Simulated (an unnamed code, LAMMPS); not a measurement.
**Amorphous trans-polyacetylene (as short chains C16H20) at 250 K (72 atoms), the geometry as built**

2 trans-polyacetylene chains of 7 units with methyl end groups placed at random, at 1.08 g/cm³; overlaps pushed apart, then 20 ps at 800 K with MMFF94 bonds, angles, torsions, charges and radii (Halgren, J. Comput. Chem. 17, 490 (1996)) in harmonic and 12-6 forms. Snapshot after 30 ps at 250 K and fixed volume.

Geometry: the geometry as built. Computed with the unnamed code: Kohn-Sham DFT, PBE+D3(BJ), PAW (set soft_2), plane waves; cutoff 420 eV, k-mesh 2×2×2, gaussian smearing of 0.05 eV; density 1.08 g/cm³.

Cell vectors (Å):

```
8.686 0.000 0.000
0.000 8.686 0.000
0.000 0.000 8.686
```

Positions (Å):

```
1 C 7.345 3.682 4.590
2 C 6.418 4.757 4.874
3 C 5.455 4.677 5.772
4 C 4.661 5.803 6.068
5 C 3.621 5.671 6.934
6 C 2.715 6.732 7.320
7 C 1.453 6.408 7.591
8 C 0.456 7.297 7.961
9 C 0.278 8.559 7.528
10 C 7.995 0.729 8.129
11 C 8.009 2.062 7.912
12 C 7.235 3.000 8.598
13 C 7.195 4.291 8.274
14 C 6.300 5.183 0.224
15 C 5.774 4.980 1.415
16 C 5.002 6.028 2.079
17 H 7.064 2.682 4.827
18 H 8.236 3.876 5.236
19 H 7.668 3.749 3.555
20 H 6.725 5.711 4.464
21 H 5.125 3.742 6.234
22 H 4.887 6.731 5.566
23 H 3.454 4.695 7.425
24 H 3.014 7.788 7.189
25 H 1.183 5.342 7.655
26 H 8.451 6.951 0.078
27 H 0.872 0.193 6.754
28 H 7.281 0.250 0.129
29 H 0.091 2.447 7.237
30 H 6.605 2.567 0.651
31 H 7.857 4.696 7.477
32 H 6.238 6.112 8.400
33 H 5.775 4.074 1.864
34 H 4.886 6.826 1.407
35 H 5.418 6.328 3.041
36 H 4.007 5.663 2.290
37 C 2.031 6.946 4.214
38 C 0.885 7.630 3.508
39 C 8.395 7.854 4.094
40 C 7.425 0.001 3.441
41 C 6.333 0.397 4.103
42 C 5.355 1.214 3.407
43 C 5.069 0.952 2.140
44 C 4.112 1.536 1.246
45 C 4.040 1.272 8.602
46 C 3.152 1.982 7.696
47 C 3.233 1.660 6.389
48 C 2.409 2.267 5.466
49 C 2.138 1.763 4.265
50 C 1.411 2.530 3.307
51 C 1.751 3.793 3.046
52 C 0.987 4.530 1.916
53 H 1.741 6.025 4.764
54 H 2.851 6.795 3.513
55 H 2.429 7.640 4.955
56 H 1.041 8.013 2.496
57 H 8.214 7.315 5.069
58 H 7.765 0.321 2.466
59 H 6.151 0.162 5.155
60 H 4.791 1.907 3.992
61 H 5.548 0.152 1.716
62 H 3.461 2.276 1.657
63 H 4.765 0.582 8.182
64 H 2.506 2.780 8.090
65 H 3.863 0.853 6.153
66 H 2.018 3.223 5.731
67 H 2.459 0.794 3.910
68 H 0.566 2.046 2.786
69 H 2.608 4.252 3.463
70 H 0.346 5.314 2.331
71 H 1.672 4.873 1.170
72 H 0.288 3.887 1.449
```

Q: Give the force and the charge of every atom.

Columns: atom, q, fx, fy, fz (forces in eV/Å, q the Löwdin charge in e).

```
1 -0.44 1.520 0.451 -0.071
2 -0.10 1.011 -0.337 -0.145
3 -0.13 -1.281 0.002 0.098
4 -0.13 -0.924 -0.320 1.088
5 -0.13 0.149 0.825 0.351
6 -0.11 1.468 -0.272 -1.283
7 -0.12 -0.257 -1.321 0.634
8 -0.13 -1.881 0.168 1.380
9 -0.13 -1.595 -0.574 1.681
10 -0.13 0.312 -0.675 -0.226
11 -0.11 0.873 0.125 -0.161
12 -0.13 0.311 -1.032 -0.781
13 -0.10 0.279 0.492 -0.812
14 -0.14 1.394 0.206 -0.711
15 -0.11 -1.064 2.503 -0.271
16 -0.45 -0.347 -0.750 0.667
17 0.20 -0.610 -0.808 0.204
18 0.18 0.061 -0.108 -0.476
19 0.19 0.285 -0.244 -0.225
20 0.17 -0.221 0.398 -0.116
21 0.18 0.366 -0.102 -0.063
22 0.17 0.019 0.530 -0.106
23 0.17 0.025 0.257 -0.395
24 0.17 -0.103 -0.459 0.262
25 0.16 0.275 0.131 0.063
26 0.17 0.182 0.021 -0.494
27 0.20 1.399 1.190 -1.833
28 0.16 0.119 0.259 0.001
29 0.17 -0.079 -0.023 -0.236
30 0.18 -0.827 -0.073 0.789
31 0.17 -0.480 -0.360 0.372
32 0.19 -0.407 1.184 -0.112
33 0.20 0.483 -2.969 1.512
34 0.19 -0.132 1.577 -0.724
35 0.19 0.118 0.256 0.057
36 0.19 -0.669 -0.242 0.263
37 -0.45 -0.465 0.234 -0.492
38 -0.11 1.040 -0.669 0.204
39 -0.12 -0.256 -0.791 0.468
40 -0.12 1.158 -1.382 1.519
41 -0.14 -1.220 1.160 -0.675
42 -0.13 0.197 -0.490 1.700
43 -0.14 -1.806 1.294 -1.360
44 -0.13 0.517 0.091 0.463
45 -0.12 -0.622 0.949 0.272
46 -0.11 1.494 -0.726 1.390
47 -0.13 -0.580 0.467 1.586
48 -0.14 0.255 0.075 -0.779
49 -0.11 -0.491 -0.138 -1.071
50 -0.12 -0.411 -0.245 -0.137
51 -0.12 -1.991 0.300 -2.523
52 -0.48 0.641 -0.261 2.267
53 0.19 0.190 0.379 -0.406
54 0.19 0.101 -0.465 -0.033
55 0.18 0.057 0.054 0.306
56 0.18 0.193 0.113 -0.006
57 0.17 -0.120 0.961 -0.694
58 0.18 -0.499 0.356 -0.420
59 0.19 0.277 -0.076 -0.030
60 0.19 -0.480 0.707 0.269
61 0.18 1.547 -2.087 -1.079
62 0.19 -0.619 0.646 0.267
63 0.17 0.033 -0.295 -0.278
64 0.18 0.076 -0.299 -0.124
65 0.18 0.858 -1.130 -0.686
66 0.18 -0.578 0.792 0.193
67 0.19 0.260 -0.344 0.346
68 0.17 0.408 0.219 -0.060
69 0.19 0.843 0.430 0.611
70 0.19 0.340 0.596 -0.077
71 0.19 0.490 0.744 -0.546
72 0.20 -0.611 -1.074 -0.566
```

The force components of 0.81 eV/Å r.m.s. hold both thermal displacement and the mismatch between the potential that made the cell and DFT, above all in bond lengths inside molecules. The network of contacts between molecules at the start is that of the classical potential that made the cell, and needn't be the one that DFT or experiment would give. The density was typed from a rule of thumb and may lie off the real one at this temperature. The Löwdin charges lack the electrons that the projection spills, 0.028 e an atom on average.

The r.m.s. force component is 0.806 eV/Å; the longest force, 3.37 eV/Å, acts on H33.

The run (unnamed code, SCF and DOS, PBE+D3(BJ), H5C4, 72 atoms, k-mesh 2×2×2, cutoff 420 eV) took 4.3 min on 4 threads of Arm Neoverse V2, shared host.

[Logs are printed without paths, hosts, clocks, repeated set-up lines and the standing remarks that a program may print on its own settings, such as how far it seeks lower states.]

[Hosts, paths, dates, database ids (printed as entryN), source tags and the programs' standing remarks are cut or masked in the printed files.]

[The MMFF94 radii named for the starting cell were scaled by 0.96; in molecules described by MMFF94, hydrogen bound to N, O or S took a small fixed 12-6 site in their place.]
